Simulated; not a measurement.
# Bands by layer and vacuum level of trilayer T-CdBr2, part 2 of 2

Wanted: the bands by layer, the work function or ionisation potential, and valence spectra of trilayer T-CdBr2. Spin–orbit coupling is left out of the bands unless a step names it.

DFT, LDA, plane-wave PAW, default files, scalar-relativistic (the session's first sound run).

So far, gap on the k-mesh (eV): step 2 (the crystal that the slab is cut from) 2.56.

## (4) Bands by layer (continued)

The planar mean, electrostatic potential oscillates, so the rows of the table below give means over windows of 1 Å about each position, cut where the curve ends. Its maxima inside the range that stand out by 2 % of the span (Å: eV): 8.9: -1.60, 10.2: -1.68, 12.4: 6.06, 14.7: -1.77, 15.8: -1.77, 18.1: 6.06, 20.4: -1.68, 21.6: -1.60. Its minima: 8.1: -6.69, 9.5: -3.15, 11.0: -6.70, 13.9: -6.75, 15.3: -3.20, 16.7: -6.75, 19.5: -6.70, 21.1: -3.15, 22.5: -6.69.

From the valence-band maximum. Table of planar mean, electrostatic potential by z; means over each step:

z (Å), planar mean, electrostatic potential (eV) and a bar from the least value:
```
        0       7.15 ##############################
        1       7.15 ##############################
        2       7.15 ##############################
        3       7.15 ##############################
        4       7.15 ##############################
        5       7.14 ##############################
        6       7.05 ##############################
        7       4.62 ########################
        8      -5.10 
        9      -2.45 #######
       10      -2.49 #######
       11      -5.25 
       12       3.92 ######################
       13       2.15 ##################
       14      -5.16 
       15      -2.55 #######
       16      -2.95 ######
       17      -3.97 ###
       18       5.28 #########################
       19      -0.75 ###########
       20      -4.17 ###
       21      -2.66 ######
       22      -3.79 ####
       23      -1.42 #########
       24       6.54 #############################
       25       7.12 ##############################
       26       7.15 ##############################
       27       7.15 ##############################
       28       7.15 ##############################
       29       7.15 ##############################
       30       7.15 ##############################
```

Shapes are the site's partial DOS without matrix elements, which overweights lines from ligand s bands. Intensity against emission energy less the core level's binding energy, zero at the valence-band maximum; read off at these points; values in % of the unpolarised maximum:

| emission energy less the core level's binding energy (eV) | Br K-beta valence | Br K-beta valence, E along x | Br K-beta valence, E along y | Br K-beta valence, E along z | Br L3-N1 |
| --- | --- | --- | --- | --- | --- |
| -16.00 | 1.39 | 1.36 | 1.36 | 1.45 | 7.49 |
| -15.50 | 1.53 | 1.48 | 1.48 | 1.62 | 12.4 |
| -15.00 | 1.70 | 1.63 | 1.63 | 1.84 | 23.6 |
| -14.50 | 1.90 | 1.81 | 1.81 | 2.10 | 49.5 |
| -14.00 | 2.11 | 1.99 | 1.99 | 2.36 | 87.9 |
| -13.50 | 2.28 | 2.16 | 2.16 | 2.54 | 96.5 |
| -13.00 | 2.42 | 2.32 | 2.32 | 2.63 | 60.7 |
| -12.50 | 2.58 | 2.52 | 2.52 | 2.71 | 28.6 |
| -12.00 | 2.79 | 2.76 | 2.76 | 2.85 | 14.4 |
| -11.50 | 3.07 | 3.07 | 3.07 | 3.08 | 8.48 |
| -11.00 | 3.44 | 3.46 | 3.46 | 3.40 | 5.59 |
| -10.50 | 3.91 | 3.95 | 3.95 | 3.82 | 3.98 |
| -10.00 | 4.51 | 4.57 | 4.57 | 4.37 | 3.00 |
| -9.50 | 5.29 | 5.40 | 5.40 | 5.09 | 2.38 |
| -9.00 | 6.36 | 6.51 | 6.51 | 6.05 | 1.99 |
| -8.50 | 7.83 | 8.06 | 8.06 | 7.37 | 1.79 |
| -8.00 | 9.80 | 10.1 | 10.1 | 9.15 | 1.85 |
| -7.50 | 12.1 | 12.5 | 12.5 | 11.3 | 2.32 |
| -7.00 | 14.3 | 14.7 | 14.7 | 13.5 | 2.83 |
| -6.50 | 16.2 | 16.6 | 16.6 | 15.4 | 2.46 |
| -6.00 | 18.7 | 19.1 | 19.1 | 17.8 | 1.68 |
| -5.50 | 22.9 | 23.5 | 23.5 | 21.8 | 1.30 |
| -5.00 | 29.7 | 30.5 | 30.5 | 28.2 | 1.36 |
| -4.50 | 39.4 | 40.3 | 40.3 | 37.7 | 1.91 |
| -4.00 | 51.0 | 51.9 | 51.9 | 49.2 | 2.75 |
| -3.50 | 62.8 | 63.8 | 63.8 | 60.8 | 2.89 |
| -3.00 | 74.0 | 75.5 | 75.5 | 71.2 | 2.14 |
| -2.50 | 84.8 | 86.5 | 86.5 | 81.3 | 1.49 |
| -2.00 | 93.9 | 95.2 | 95.2 | 91.1 | 1.16 |
| -1.50 | 99.3 | 99.4 | 99.4 | 99.1 | 0.944 |
| -1.39 | 99.8 | 99.5 | 99.5 | 100 | 0.900 |
| -1.29 | 100.0 | 99.3 | 99.3 | 101 | 0.860 |
| -1.00 | 98.9 | 97.2 | 97.2 | 102 | 0.751 |
| -0.50 | 90.6 | 87.4 | 87.4 | 96.9 | 0.588 |
| 0.00 | 74.7 | 71.1 | 71.1 | 81.8 | 0.451 |
| 0.50 | 55.9 | 52.8 | 52.8 | 62.0 | 0.349 |
| 1.00 | 39.8 | 37.6 | 37.6 | 44.2 | 0.286 |

Sums over each group's atoms; left-over states aren't shared out by site. Site centres, by row:

| group | element | shell | occupied states | centre of occupied part (eV) | centre up to the window's top (eV) |
| --- | --- | --- | --- | --- | --- |
| layer 1 | Br | 4s | 1.958 | -13.22 | -12.89 |
| layer 1 | Br | 4p | 5.547 | -1.792 | -1.406 |
| layer 2 | Cd | 5s | 0.7764 | -5.95 | -0.003174 |
| layer 2 | Cd | 4d | 9.99 | -6.802 | -6.799 |
| layer 3 | Br | 4s | 1.958 | -13.26 | -12.93 |
| layer 3 | Br | 4p | 5.542 | -1.897 | -1.511 |
| middle | Cd | 5s | 0.7785 | -5.975 | -0.015 |
| middle | Cd | 4d | 9.989 | -6.821 | -6.817 |
| other layers | Br | 4s | 7.833 | -13.25 | -12.92 |
| other layers | Br | 4p | 22.17 | -1.873 | -1.485 |
| other layers | Cd | 5s | 0.7764 | -5.95 | -0.003174 |
| other layers | Cd | 4d | 9.99 | -6.802 | -6.799 |

Shapes are the site's partial DOS without matrix elements, which overweights lines from ligand s bands. Emission peaks, by row:

| line | energy (eV) | height (%) |
| --- | --- | --- |
| Br K-beta valence | -1.269 | 100 |
| Br K-beta valence, E along x | -1.419 | 99.51 |
| Br K-beta valence, E along y | -1.419 | 99.51 |
| Br K-beta valence, E along z | -1.019 | 102.4 |
| Br L3-N1 | -13.67 | 100 |

Recipe: projected DOS times atomic cross section and asymmetry factor (unpolarised light, 54.7° from the beam), occupied states only, Fermi edge at 77 K, a Lorentzian width of 0.1 eV growing by 0 eV per eV of binding energy, and a resolution of 0.1 eV. Each atom is damped by exp[−depth/(λ cos θ)], θ = 60° from the normal, λ from the universal curve. Curves are cut 10 eV under the photon energy, above any shell that the free atom's threshold puts out of reach, or at the lower edge of the window: 11.2 eV at 21.2 eV, 16.1 eV at 150 eV, 16.1 eV at 1486.7 eV, 16.1 eV at 8047.8 eV and 16.1 eV at 9251.7 eV. A star in tables and legends marks shells that hold the states left over by the projection (0.8 % of the filled ones), a stand-in for orbitals that the files don't project on. Matrix elements of the solid and inelastic losses aren't modelled, nor non-dipole terms, which matter above 3 keV.

How the area divides among the shells (%):

| shell | 21.2 eV | 150 eV | 1486.7 eV | 8047.8 eV | 9251.7 eV |
| --- | --- | --- | --- | --- | --- |
| Br 4s | 0.0 | 22.1 | 12.2 | 40.4 | 43.9 |
| Br 4p | 79.2 | 35.1 | 24.0 | 28.8 | 28.1 |
| Cd 5s | 0.0 | 1.1 | 0.7 | 2.8 | 3.1 |
| Cd 4d | 20.7 | 41.6 | 63.0 | 27.9 | 24.8 |

Cross sections used, in Mb an electron:

| shell | 21.2 eV | 150 eV | 1486.7 eV | 8047.8 eV | 9251.7 eV |
| --- | --- | --- | --- | --- | --- |
| Br 4s | - | 0.046 | 0.0013 | 3.9e-5 | 2.9e-5 |
| Br 4p | 3.2 | 0.026 | 8.7e-4 | 9.9e-6 | 6.5e-6 |
| Cd 5s | 0.0084 | 0.012 | 3.6e-4 | 1.4e-5 | 1.0e-5 |
| Cd 4d | 0.96 | 0.037 | 0.0026 | 1.1e-5 | 6.4e-6 |

Regions along c: top from 20.3 to 26.5 Å, middle from 13.0 to 17.5 Å.

States with weight above 0.08 nearest the zero at K of the zone, within the window kept, -4.3 to 6.3 eV (levels that the program groups as degenerate share a row):

| E (eV) | weight, total | weight, top | weight, middle |
| --- | --- | --- | --- |
| -2.88 | 2.00 | 0.20 | 1.03 |
| -2.86 | 1.00 | 0.21 | 0.31 |
| -2.58 | 1.00 | 0.38 | 0.03 |
| -2.57 | 2.00 | 0.45 | 0.32 |
| -2.20 | 2.00 | 0.41 | 0.48 |
| -2.19 | 1.00 | 0.20 | 0.54 |
| -0.80 | 2.00 | 0.39 | 0.72 |
| -0.68 | 1.00 | 0.27 | 0.03 |
| -0.54 | 1.00 | 0.24 | 0.09 |
| -0.46 | 2.00 | 0.32 | 0.81 |

States with weight above 0.08 nearest the zero at Γ of the zone, within the window kept, -4.3 to 6.3 eV (levels that the program groups as degenerate share a row):

| E (eV) | weight, total | weight, top | weight, middle |
| --- | --- | --- | --- |
| -1.61 | 1.00 | 0.19 | 0.32 |
| -0.96 | 1.00 | 0.29 | 0.06 |
| -0.90 | 2.00 | 0.13 | 1.15 |
| -0.78 | 2.00 | 0.42 | 0.09 |
| -0.67 | 2.00 | 0.40 | 0.68 |
| -0.33 | 2.00 | 0.41 | 0.98 |
| -0.31 | 1.00 | 0.16 | 0.37 |
| -0.22 | 2.00 | 0.59 | 0.06 |
| -0.15 | 2.00 | 0.29 | 0.81 |
| 2.71 | 1.00 | 0.19 | 0.35 |

States with weight above 0.08 nearest the zero at M of the zone, within the window kept, -4.3 to 6.3 eV (levels that the program groups as degenerate share a row):

| E (eV) | weight, total | weight, top | weight, middle |
| --- | --- | --- | --- |
| -1.81 | 1.00 | 0.27 | 0.01 |
| -1.72 | 1.00 | 0.29 | 0.03 |
| -1.67 | 1.00 | 0.20 | 0.37 |
| -1.41 | 1.00 | 0.15 | 0.39 |
| -0.94 | 1.00 | 0.20 | 0.36 |
| -0.56 | 1.00 | 0.17 | 0.47 |
| -0.48 | 1.00 | 0.31 | 0.03 |
| -0.33 | 1.00 | 0.28 | 0.02 |
| -0.15 | 1.00 | 0.13 | 0.45 |
| -0.07 | 1.00 | 0.15 | 0.39 |

The largest force component on a free atom is 0.086 eV/Å. The relaxation held a dispersion term that this run leaves out, so the two needn't agree; the term doesn't enter the levels.

## (5) With r²SCAN

This step: DFT, r2SCAN, plane-wave PAW, default files, scalar-relativistic.

The run is repeated with r²SCAN on the same cell, to see how much the levels hang on the functional.

File input.yaml:

```yaml
crystal:
  lattice:
    - [3.95, 0.0, 0.0]
    - [-1.975, 3.420800345, 0.0]
    - [0.0, 0.0, 30.5583333332]
  atoms:
    - { symbol: Br, position: [0.6666666667, 0.3333333333, 0.7375394779] }
    - { symbol: Cd, position: [0.0, 0.0, 0.6881355777] }
    - { symbol: Br, position: [0.3333333333, 0.6666666667, 0.6389630957] }
    - { symbol: Br, position: [0.0, 0.0, 0.5491100217] }
    - { symbol: Cd, position: [0.3333333333, 0.6666666667, 0.5] }
    - { symbol: Br, position: [0.6666666667, 0.3333333333, 0.4508899783] }
    - { symbol: Br, position: [0.3333333333, 0.6666666667, 0.3610369043] }
    - { symbol: Cd, position: [0.6666666667, 0.3333333333, 0.3118644223] }
    - { symbol: Br, position: [0.0, 0.0, 0.2624605221] }
kpoints:
  mp_grid: { grid: [12, 12, 1] }
scf:
  occupations: { method: fermi_dirac, width: 0.02 }
  n_extra_bands: 14
hamiltonian:
  xc: r2scan
  pseudopotentials: { kind: paw }
output:
  forces: true
  write_potential: true
  volumetric_format: []
  eigenstates:
    kpoints:
      - [0.33333333, 0.33333333, 0.0]
      - [0.31666667, 0.31666667, 0.0]
      - [0.3, 0.3, 0.0]
      - [0.28333333, 0.28333333, 0.0]
      - [0.26666667, 0.26666667, 0.0]
      - [0.25, 0.25, 0.0]
      # [... 40 more points ...]
      - [0.36666667, 0.26666667, 0.0]
      - [0.35, 0.3, 0.0]
    e_range: [-8.0, 6.0]
    unfold:
      supercell_matrix: [[1, 0, 0], [0, 1, 0], [0, 0, 1]]
      layers:
        axis: 3
        edges: [0.131563, 0.336451, 0.426009, 0.573991, 0.663548, 0.868436]
```

Run with:

```
$ dft run input.yaml --threads 4 --pin off --max-ram 12288MiB --backend cpu --events-out ev --progress --plain --runs-dir out
```

Wall time 27 s (4 threads of AMD EPYC 9R14 (Zen 4), shared host); peak memory 2 GiB; 1.7 min of CPU time.

This step gave:

```
free energy                                                         : -41570.8787 eV
Fermi energy                                                        : 1.664 eV
gap on the k-mesh                                                   : 3.666 eV
ionisation potential, upper face                                    : 7.338 eV
upper vacuum level less the lowest empty level (Kohn–Sham affinity) : 3.672 eV
ionisation potential, lower face                                    : 7.338 eV
```

A(k,E), total over k along the path and E. Zero: valence-band maximum.

Values in eV⁻¹, 12 rows by 16 columns, each cell a mean:
```
0.1 0.1 0.1 0.2 1.9 2.2 0.6 1.4 2.7 2.0 1.8 2.6 2.4 1.7 0.1 0.1
2.4 2.3 1.8 1.9 1.0 0.9 2.2 1.5 0.7 0.9 0.5 0.2 0.1 0.3 1.3 2.4
0.3 0.6 0.8 0.7 1.5 2.2 1.7 2.1 2.1 1.8 2.2 2.5 2.8 2.3 1.4 0.3
0.0 0.0 0.0 0.0 0.0 0.2 0.8 0.4 0.1 0.0 0.1 0.1 0.2 0.1 0.0 0.0
0.0 0.0 0.0 0.0 0.0 0.0 0.1 0.1 0.0 0.0 0.0 0.0 0.0 0.0 0.0 0.0
0.1 0.1 0.1 0.1 0.1 0.1 0.1 0.1 0.1 0.1 0.1 0.1 0.1 0.1 0.1 0.1
1.5 1.8 2.0 1.9 3.0 4.7 5.8 5.3 3.8 3.7 3.4 3.4 3.4 2.8 2.0 1.6
3.9 4.1 5.7 6.1 7.6 8.2 7.4 7.6 7.7 6.1 4.7 4.0 3.5 3.7 4.1 4.0
5.3 5.3 4.4 4.9 3.0 0.9 0.6 0.7 1.7 3.4 3.8 4.0 4.5 4.5 4.9 5.3
3.3 3.5 3.3 2.5 2.6 2.6 2.2 2.5 2.7 2.5 3.3 3.5 3.1 3.1 3.2 3.3
2.5 2.1 1.3 0.4 0.2 0.2 0.3 0.3 0.2 0.2 1.1 1.9 2.3 2.4 2.4 2.5
0.0 0.0 0.0 0.0 0.0 0.0 0.0 0.0 0.0 0.0 0.0 0.0 0.1 0.1 0.1 0.0
```
Columns: k along the path (Å⁻¹) from 0 to 2.51; rows upwards: E (eV) from -5.84 to 7.07.

Peaks of A(k,E) at the labelled points: for each region the eleven nearest the zero at most, each over 6 % of that point's highest, and the highest may be left out; weight and spread sum the levels within three half widths or 0.3 eV, so near peaks share levels. Peaks of the spectral function, the first 40 of 90 rows:

| point | weight on | E (eV) | A (1/eV) | weight near the peak | rms spread of levels (eV) |
| --- | --- | --- | --- | --- | --- |
| K | total | -3.86 | 14.59 | 3 | 0.038 |
| K | total | -2.84 | 18.88 | 6 | 0.149 |
| K | total | -2.54 | 19.74 | 4 | 0.123 |
| K | total | -2.16 | 18.95 | 3 | 0.006 |
| K | total | -0.78 | 14.28 | 4 | 0.103 |
| K | total | -0.66 | 9.849 | 6 | 0.136 |
| K | total | -0.46 | 15.36 | 4 | 0.081 |
| K | total | 5.16 | 18.23 | 3 | 0.009 |
| K | top | -3.86 | 3.671 | 0.581 | 0.011 |
| K | top | -2.84 | 2.774 | 1.242 | 0.14 |
| K | top | -2.54 | 5.251 | 1.031 | 0.115 |
| K | top | -2.16 | 3.906 | 0.615 | 0.006 |
| K | top | -0.78 | 2.976 | 0.919 | 0.102 |
| K | top | -0.66 | 2.411 | 1.223 | 0.129 |
| K | top | -0.52 | 2.563 | 1.223 | 0.129 |
| K | top | -0.48 | 2.653 | 0.814 | 0.084 |
| K | top | 5.14 | 4.345 | 0.698 | 0.002 |
| K | middle | -3.94 | 5.923 | 0.961 | 0.018 |
| K | middle | -2.84 | 8.014 | 1.692 | 0.127 |
| K | middle | -2.54 | 2.802 | 0.687 | 0.141 |
| K | middle | -2.16 | 6.217 | 1.013 | 0.007 |
| K | middle | -0.78 | 4.545 | 0.801 | 0.08 |
| K | middle | -0.46 | 5.726 | 0.971 | 0.036 |
| K | middle | 5.16 | 5.746 | 0.918 | 0.003 |
| Γ | total | -3.68 | 6.565 | 1 | 0 |
| Γ | total | -3.36 | 6.55 | 1 | 0 |
| Γ | total | -2.96 | 6.433 | 1 | 0 |
| Γ | total | -1.56 | 6.648 | 1 | 0 |
| Γ | total | -0.9 | 21.8 | 7 | 0.098 |
| Γ | total | -0.78 | 17.98 | 7 | 0.098 |
| Γ | total | -0.68 | 16.16 | 7 | 0.098 |
| Γ | total | -0.34 | 18.85 | 7 | 0.069 |
| Γ | total | -0.24 | 23.3 | 7 | 0.069 |
| Γ | total | 3.66 | 6.424 | 1 | 0 |
| Γ | total | 4.16 | 6.493 | 1 | 0 |
| Γ | top | -3.68 | 0.835 | 0.122 | 0 |
| Γ | top | -3.36 | 1.978 | 0.308 | 0 |
| Γ | top | -2.96 | 1.528 | 0.237 | 0 |
| Γ | top | -1.56 | 1.361 | 0.206 | 0 |
| Γ | top | -0.9 | 3.177 | 1.225 | 0.096 |

The planar mean, electrostatic potential oscillates, so the rows of the table below give means over windows of 1 Å about each position, cut where the curve ends. Its maxima inside the range that stand out by 2 % of the span (Å: eV): 8.8: -1.57, 10.2: -1.61, 12.4: 6.22, 14.7: -1.64, 15.9: -1.64, 18.2: 6.22, 20.4: -1.61, 21.7: -1.57. Its minima: 8.1: -6.38, 9.5: -3.08, 11.0: -6.52, 13.9: -6.54, 15.3: -3.07, 16.7: -6.54, 19.6: -6.52, 21.1: -3.08, 22.4: -6.38.

From the valence-band maximum. Table of planar mean, electrostatic potential by z; means over each step:

| z (Å) | planar mean, electrostatic potential (eV) |
| --- | --- |
| 0 | 7.34 |
| 1 | 7.34 |
| 2 | 7.34 |
| 3 | 7.34 |
| 4 | 7.34 |
| 5 | 7.33 |
| 6 | 7.24 |
| 7 | 4.83 |
| 8 | -4.84 |
| 9 | -2.39 |
| 10 | -2.42 |
| 11 | -5.06 |
| 12 | 4.11 |
| 13 | 2.35 |
| 14 | -5.00 |
| 15 | -2.47 |
| 16 | -2.87 |
| 17 | -3.77 |
| 18 | 5.48 |
| 19 | -0.533 |
| 20 | -4.05 |
| 21 | -2.58 |
| 22 | -3.69 |
| 23 | -1.17 |
| 24 | 6.76 |
| 25 | 7.32 |
| 26 | 7.34 |
| 27 | 7.34 |
| 28 | 7.34 |
| 29 | 7.34 |
| 30 | 7.34 |

Levels are drawn here with a half width of 0.05 eV, so heights of A(k,E) don't compare between steps with other widths.

The two runs compared:

| quantity | this run | base run | difference |
| --- | --- | --- | --- |
| ionisation potential, upper face (eV) | 7.3379 | 7.1484 | 0.190 |
| upper vacuum level less the lowest empty level (Kohn–Sham affinity) (eV) | 3.6722 | 4.4433 | -0.771 |
| gap on the k-mesh (eV) | 3.6656 | 2.7051 | 0.961 |

One result that differs is the gap on the k-mesh, 3.67 eV against 2.71 eV.

## (6) Another try

In this try the input is made faulty on purpose, to show what that does.

This step: DFT, LDA, plane-wave PAW, default files, scalar-relativistic; changed: kpoints.mp_grid.grid = [1, 1, 1], scf.max_iter = 75.

File input.yaml:

```yaml
crystal:
  lattice:
    - [3.95, 0.0, 0.0]
    - [-1.975, 3.420800345, 0.0]
    - [0.0, 0.0, 30.5583333332]
  atoms:
    - { symbol: Br, position: [0.6666666667, 0.3333333333, 0.7375394779] }
    - { symbol: Cd, position: [0.0, 0.0, 0.6881355777] }
    - { symbol: Br, position: [0.3333333333, 0.6666666667, 0.6389630957] }
    - { symbol: Br, position: [0.0, 0.0, 0.5491100217] }
    - { symbol: Cd, position: [0.3333333333, 0.6666666667, 0.5] }
    - { symbol: Br, position: [0.6666666667, 0.3333333333, 0.4508899783] }
    - { symbol: Br, position: [0.3333333333, 0.6666666667, 0.3610369043] }
    - { symbol: Cd, position: [0.6666666667, 0.3333333333, 0.3118644223] }
    - { symbol: Br, position: [0.0, 0.0, 0.2624605221] }
kpoints:
  mp_grid: { grid: [1, 1, 1] }
scf:
  occupations: { method: fermi_dirac, width: 0.02 }
  n_extra_bands: 14
  max_iter: 75
hamiltonian:
  xc: lda
  pseudopotentials: { kind: paw }
output:
  forces: true
  write_potential: true
  volumetric_format: []
  dos:
    projected: true
    de: 0.05
    e_range: [-30, 12]
    method: { smearing: { sigma: 0.12, scheme: gaussian } }
```

Elapsed: 1.1 s, on 4 threads; peak memory 0.47 GiB; 3.1 s of CPU time.

Residual by cycle:

cycle, log10 residual and a bar from the least value:
```
        1        0.7 ##############################
        2       -0.2 ###########################
        3       -1.3 #######################
        4       -2.3 ###################
        5       -2.9 #################
        6       -3.4 ###############
        7       -4.7 ###########
        8       -6.2 #####
        9       -7.7
```

The run finished. A setting was moved off its sound value on purpose, so it serves as a test and not as the result.

The fault put into the input: one k-point for a small cell (kpoints.mp_grid.grid = [1, 1, 1]).

The two runs compared:

| quantity | this run | sound run | difference |
| --- | --- | --- | --- |
| free energy (eV) | -40502.14 | -40524.06 | 21.9 |
| energy at zero smearing (eV) | -40502.14 | -40524.06 | 21.9 |
| Fermi energy (eV) | 1.5182 | 1.3216 | 0.197 |
| gap on the k-mesh (eV) | 2.2838 | 2.7051 | -0.421 |
| share of occupied states in no projected shell (of the occupied states in the window) | 0.0067 | 0.0083 | -0.00160 |
| ionisation potential, upper face (eV) | 6.9397 | 7.1484 | -0.209 |
| upper vacuum level less the lowest empty level (Kohn–Sham affinity) (eV) | 4.6559 | 4.4433 | 0.213 |
| ionisation potential, lower face (eV) | 6.9397 | 7.1484 | -0.209 |

One result that differs is the gap on the k-mesh, 2.28 eV against 2.71 eV.

## (7) Results

```yaml
ionisation_potential: 7.15 eV
electron_affinity_kohn_sham: 4.44 eV
cd_4d_centre_of_the_filled_part_above_minus_10_ev_from_the_plotted_curve_middle: -6.77 eV
```

**Reading.** The valence top of trilayer T-CdBr2 lies 7.15 eV below the vacuum and the lowest empty level 4.44 eV. The gap on the path is indirect, from a point between K and Γ to Γ. The scalar-relativistic gap is 0.15 eV wider than in the crystal as given, the usual direction, since the bands that disperse along the stacking narrow in few sheets; relaxation of the sheet may add to it. At 21.2 eV the valence spectrum has its highest listed peaks within 10.8 eV at 0.5 eV (Br 4p), 1.7 eV (Br 4p), 3.0 eV (Br 4p), 3.8 eV (Br 4p) and 6.9 eV (Cd 4d). At 1486.7 eV the valence spectrum has its highest listed peak within 13 eV at 6.9 eV (Cd 4d). The shell named is the one with most of the intensity, cross sections included, not always the one with most states there. In the main run, from 1486.7 eV towards hard X-rays the Br 4s share grows by 32 points, as its cross section falls more slowly with photon energy than those of the shells it gains on. With r²SCAN, the ionisation potential moves from 7.15 to 7.34 eV. The in-plane lattice is the parent's, not this functional's own, and band edges are sensitive to such strain. Semilocal functionals put filled localised shells such as Cd 4d too near the top of the filled states. Spin–orbit coupling is left out, which matters for the heavy atoms here. The affinity uses the Kohn–Sham gap, which is too small, so the true affinity is lower and the true ionisation potential usually higher.

[Logs are printed without paths, hosts, clocks, repeated set-up lines and the standing remarks that a program may print on its own settings, such as how far it seeks lower states.]

[Hosts, paths, dates, database ids (printed as entryN), source tags and the programs' standing remarks are cut or masked in the printed files.]

[Maps of the electrostatic potential energy from the program leave out the sawtooth potential of an applied field or a dipole correction, so their vacuum need not be flat; work functions include it.]
